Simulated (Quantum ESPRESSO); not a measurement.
# Optical response of TlCl, part 3 of 3

Wanted: where TlCl starts to absorb, how strongly, and its refractive index. The cell comes from an older database entry, whose edges can differ from later determinations, mostly by under a per cent.

Quantum ESPRESSO 7.5; DFT, PBE, plane waves with norm-conserving potentials (PseudoDojo), scalar-relativistic, independent-particle optical response without local fields and without the non-local commutator.

So far. Step 2 (Ground state): There is a gap, 2.08 eV on this mesh (points off the mesh can give less), so no carriers' term is needed.

The database entry behind the starting cell differs from later determinations by our own check (0.1 to 0.3 % short, probably kX units), so it need not match the best structure at ambient conditions.

**5. Dielectric function**

The spectrum is a sum over vertical transitions between filled and empty bands at the fixed density, so many empty bands are needed.

This step: DFT, PBE, plane waves with norm-conserving potentials (PseudoDojo), scalar-relativistic, independent-particle optical response without local fields and without the non-local commutator (Quantum ESPRESSO 7.5).

Contents of epsilon.in:

```
&inputpp
  prefix = 'x'
  outdir = './tmp'
  calculation = 'eps'
/
&energy_grid
  smeartype = 'gauss'
  intersmear = 0.2
  wmin = 0.0
  wmax = 22
  nw = 500
/
```

Started as:

```sh
$ mpirun -n 4 epsilon.x -nk 4 -in epsilon.in
```

What it wrote:

```text
[banner, memory and clock lines left out]

     Broadcasting variables...

     IMPORTANT: XC functional enforced from input :
     Exchange-correlation= PBE
                           (   1   4   3   4   0   0   0)
     Any further DFT definition will be discarded

     G-vector sticks info

     Fermi energy [eV] is:  5.29499
     The system is a dielectric...
     metallic system: redefining wmin =     0.000000

     Performing eps calculation...

     xx,yy,zz plasmon frequences [eV] are:    15.434359525   15.434359581   15.434359450
```

It took 1.6 s on 4 MPI ranks of Arm Neoverse V2, shared host; peak memory 0.04 GiB; 6 s of CPU time.

This step gave:

* electronic dielectric constant ε∞, mean over x, y and z (by symmetry where fewer were run): 4.974
* main peak of Im epsilon, first axis: 5.067 eV

Some rows of epsi_x.dat:

```text
# energy grid [eV]     epsi_x  epsi_y  epsi_z
#
    0.176352705    0.005096752    0.005096752    0.005096752
    1.234468938    0.044183708    0.044183708    0.044183707
    2.292585170    0.504160348    0.504160349    0.504160346
    3.350701403    1.815836335    1.815836337    1.815836333
    4.408817635    5.408837165    5.408837168    5.408837162
    5.466933868    9.181920081    9.181920084    9.181920078
    6.525050100    3.054441404    3.054441407    3.054441399
    7.583166333    2.296049526    2.296049530    2.296049521
    8.641282565    1.731816903    1.731816908    1.731816897
    9.699398798    1.898964513    1.898964519    1.898964506
   10.757515030    2.408243504    2.408243510    2.408243495
   11.815631263    1.151898461    1.151898469    1.151898452
   12.873747495    1.848282900    1.848282908    1.848282889
   13.931863727    1.598316082    1.598316091    1.598316070
   14.989979960    1.522692740    1.522692750    1.522692726
   16.048096192    1.233151323    1.233151334    1.233151307
   17.106212425    1.226125813    1.226125826    1.226125795
   18.164328657    0.848129679    0.848129693    0.848129660
   19.222444890    0.928792236    0.928792252    0.928792215
   20.280561122    0.402036515    0.402036533    0.402036491
   21.338677355    0.338472527    0.338472548    0.338472501
```

The Im ε, any direction has structure finer than the step of the table below, so its rows give means over 1 eV, whole bins alone (the curve runs from 0 to 22 eV). Peaks (eV: height): 5.1: 10.2, 5.3: 10.1, 6.0: 5.94, 10.4: 3.36, 12.7: 2.26.

Values under the direct gap are tails of Lorentzian lines. Im ε, any direction against photon energy; means over each step:

| photon energy (eV) | Im ε, any direction |
| --- | --- |
| 1 | 0.0346 |
| 2 | 0.248 |
| 3 | 1.32 |
| 4 | 3.65 |
| 5 | 7.99 |
| 6 | 5.13 |
| 7 | 3.08 |
| 8 | 2.61 |
| 9 | 1.25 |
| 10 | 2.48 |
| 11 | 2.07 |
| 12 | 1.25 |
| 13 | 1.79 |
| 14 | 1.81 |
| 15 | 1.57 |
| 16 | 1.38 |
| 17 | 1.15 |
| 18 | 0.862 |
| 19 | 0.846 |
| 20 | 0.487 |
| 21 | 0.388 |

Re ε, any direction against photon energy:

| photon energy (eV) | Re ε, any direction |
| --- | --- |
| 0 | 4.97 |
| 1 | 5.13 |
| 2 | 5.80 |
| 3 | 6.20 |
| 4 | 8.20 |
| 5 | 6.26 |
| 6 | -0.327 |
| 7 | 0.268 |
| 8 | 0.0391 |
| 9 | 0.789 |
| 10 | 1.84 |
| 11 | -0.366 |
| 12 | 0.607 |
| 13 | 0.706 |
| 14 | 0.717 |
| 15 | 0.226 |
| 16 | 0.360 |
| 17 | 0.106 |
| 18 | 0.149 |
| 19 | 0.270 |
| 20 | 0.138 |
| 21 | 0.393 |
| 22 | 0.524 |

Table of refractive index n and extinction k by photon energy:

| photon energy (eV) | n | k |
| --- | --- | --- |
| 0.0 | 2.23 | 0 |
| 0.5 | 2.24 | 0.00332 |
| 1.0 | 2.26 | 0.00728 |
| 1.5 | 2.31 | 0.0132 |
| 2.0 | 2.41 | 0.0286 |
| 2.5 | 2.49 | 0.101 |
| 3.0 | 2.50 | 0.186 |
| 3.5 | 2.64 | 0.241 |
| 4.0 | 2.96 | 0.740 |
| 4.5 | 2.66 | 0.950 |
| 5.0 | 2.97 | 1.61 |
| 5.5 | 1.98 | 2.16 |
| 6.0 | 1.63 | 1.73 |
| 6.5 | 1.15 | 1.45 |
| 7.0 | 1.33 | 1.23 |
| 7.5 | 1.14 | 1.03 |
| 8.0 | 1.15 | 1.14 |
| 8.5 | 0.900 | 0.954 |
| 9.0 | 0.963 | 0.373 |
| 9.5 | 1.40 | 0.612 |
| 10.0 | 1.62 | 0.883 |
| 10.5 | 1.34 | 1.17 |
| 11.0 | 0.958 | 1.13 |
| 11.5 | 0.906 | 0.659 |
| 12.0 | 0.959 | 0.558 |
| 12.5 | 1.21 | 0.574 |
| 13.0 | 1.14 | 0.765 |
| 13.5 | 1.17 | 0.774 |
| 14.0 | 1.13 | 0.749 |
| 14.5 | 1.13 | 0.915 |
| 15.0 | 0.938 | 0.809 |
| 15.5 | 1.02 | 0.861 |
| 16.0 | 0.896 | 0.666 |
| 16.5 | 0.860 | 0.850 |
| 17.0 | 0.848 | 0.783 |
| 17.5 | 0.726 | 0.651 |
| 18.0 | 0.700 | 0.584 |
| 18.5 | 0.724 | 0.538 |
| 19.0 | 0.752 | 0.543 |
| 19.5 | 0.618 | 0.651 |
| 20.0 | 0.540 | 0.391 |
| 20.5 | 0.621 | 0.351 |
| 21.0 | 0.686 | 0.279 |
| 21.5 | 0.733 | 0.283 |
| 22.0 | 0.763 | 0.241 |

The reflectivity at normal incidence, any direction has structure finer than the step of the table below, so its rows give means over 0.5 eV, whole bins alone (the curve runs from 0 to 22 eV). Peaks (eV: height): 5.51: 41.6, 6.00: 34.3, 6.48: 32.7, 7.32: 26.0, 8.38: 26.2, 10.98: 25.4, 19.66: 22.4.

Table of reflectivity at normal incidence, any direction by photon energy; means over each step:

photon energy (eV), reflectivity at normal incidence, any direction (%) and a bar from the least value:
```
      0.5       14.6 ########
      1.0       15.0 #########
      1.5       15.7 #########
      2.0       17.2 ###########
      2.5       19.0 ############
      3.0       19.8 #############
      3.5       21.3 ##############
      4.0       25.8 ##################
      4.5       26.8 ###################
      5.0       33.7 #########################
      5.5       39.2 ##############################
      6.0       31.5 #######################
      6.5       26.9 ###################
      7.0       21.4 ##############
      7.5       20.4 #############
      8.0       22.3 ###############
      8.5       21.7 ###############
      9.0        7.4 ##
      9.5        8.5 ###
     10.0       14.0 ########
     10.5       19.7 #############
     11.0       21.3 ##############
     11.5       13.5 #######
     12.0        7.2 ##
     12.5        8.7 ###
     13.0       12.0 ######
     13.5       12.1 ######
     14.0       11.7 ######
     14.5       16.3 ##########
     15.0       15.4 #########
     15.5       14.8 ########
     16.0       12.6 ######
     16.5       16.1 ##########
     17.0       16.3 ##########
     17.5       15.6 #########
     18.0       14.3 ########
     18.5       11.8 ######
     19.0       11.5 #####
     19.5       18.6 ############
     20.0       14.9 #########
     20.5        9.1 ###
     21.0        6.9 #
     21.5        5.3
```

The loss function −Im 1/ε at q → 0, any direction has structure finer than the step of the table below, so its rows give means over 0.5 eV, whole bins alone (the curve runs from 0 to 22 eV). Peaks (eV: height): 8.86: 1.01, 11.46: 0.794, 19.93: 2.19.

Values under the direct gap are tails of Lorentzian lines. Loss function −Im 1/ε at q → 0, any direction against energy loss; means over each step:

energy loss (eV), loss function −Im 1/ε at q → 0, any direction and a bar:
```
      0.5       0.00 
      1.0       0.00 
      1.5       0.00 
      2.0       0.00 
      2.5       0.02 
      3.0       0.03 
      3.5       0.03 
      4.0       0.05 #
      4.5       0.07 #
      5.0       0.08 #
      5.5       0.13 ##
      6.0       0.20 ###
      6.5       0.29 ####
      7.0       0.31 ####
      7.5       0.35 #####
      8.0       0.35 #####
      8.5       0.54 ########
      9.0       0.63 #########
      9.5       0.29 ####
     10.0       0.27 ####
     10.5       0.33 #####
     11.0       0.49 #######
     11.5       0.68 ##########
     12.0       0.62 #########
     12.5       0.39 ######
     13.0       0.48 #######
     13.5       0.47 #######
     14.0       0.51 #######
     14.5       0.49 #######
     15.0       0.69 ##########
     15.5       0.64 #########
     16.0       0.75 ###########
     16.5       0.73 ###########
     17.0       0.82 ############
     17.5       1.06 ###############
     18.0       1.14 #################
     18.5       1.17 #################
     19.0       1.09 ################
     19.5       1.35 ####################
     20.0       2.05 ##############################
     20.5       1.65 ########################
     21.0       1.39 ####################
     21.5       1.15 #################
```

From ε follow the optical constants at some laser and lamp lines:

| wavelength (nm) | n | k | R (%) | 1/α |
| --- | --- | --- | --- | --- |
| 1550 | 2.25 | 0.006 | 14.8 | 22 µm |
| 1064 | 2.28 | 0.009 | 15.2 | 9.5 µm |
| 633 | 2.40 | 0.026 | 16.9 | 1.9 µm |
| 450 | 2.67 | 0.280 | 21.2 | 128 nm |
| 365 | 2.54 | 0.325 | 19.6 | 89 nm |
| 308 | 2.93 | 0.784 | 27.0 | 31 nm |
| 193 | 1.34 | 1.550 | 32.0 | 9.9 nm |

Below the direct gap, k and the depth come from the tails of the Lorentzian lines, not from transitions.

**6. Summary of results**

| Quantity | Value |
| --- | --- |
| electronic dielectric constant ε∞, mean over x, y and z (by symmetry where fewer were run) (independent particles) | 4.97 |
| main peak of Im epsilon, first axis | 5.07 eV |

In words: At this level (PBE, independent particles) TlCl has ε∞ = 4.97 and n = 2.25 at 1550 nm, and Im ε peaks at 5.1 eV. Distinct maxima of Im ε, read by a parabola through the highest points, lie at 4.44 eV (5.6), 5.07 eV (10), 5.34 eV (10) and 5.96 eV (6.0). Excitons and phonon-assisted transitions are missing, and so are local fields; PBE gaps are as a rule too small, which pulls the onset down and ε∞ up, while the missing spin-orbit coupling works the other way with such heavy atoms. Spin-orbit coupling is left out although heavy atoms are present. epsilon.x leaves out the commutator of the non-local potential, so its intensities are off, as a rule too high. The sum runs over mesh points, so small or evenly spaced maxima can still be ripples of the mesh.

[Machine, clock, banner and «Message from routine» lines are left out of the logs.]

[Logs are printed without paths, hosts, clocks, repeated set-up lines and the standing remarks that a program may print on its own settings, such as how far it seeks lower states.]

[Hosts, paths, dates, database ids (printed as entryN), source tags and the programs' standing remarks are cut or masked in the printed files.]
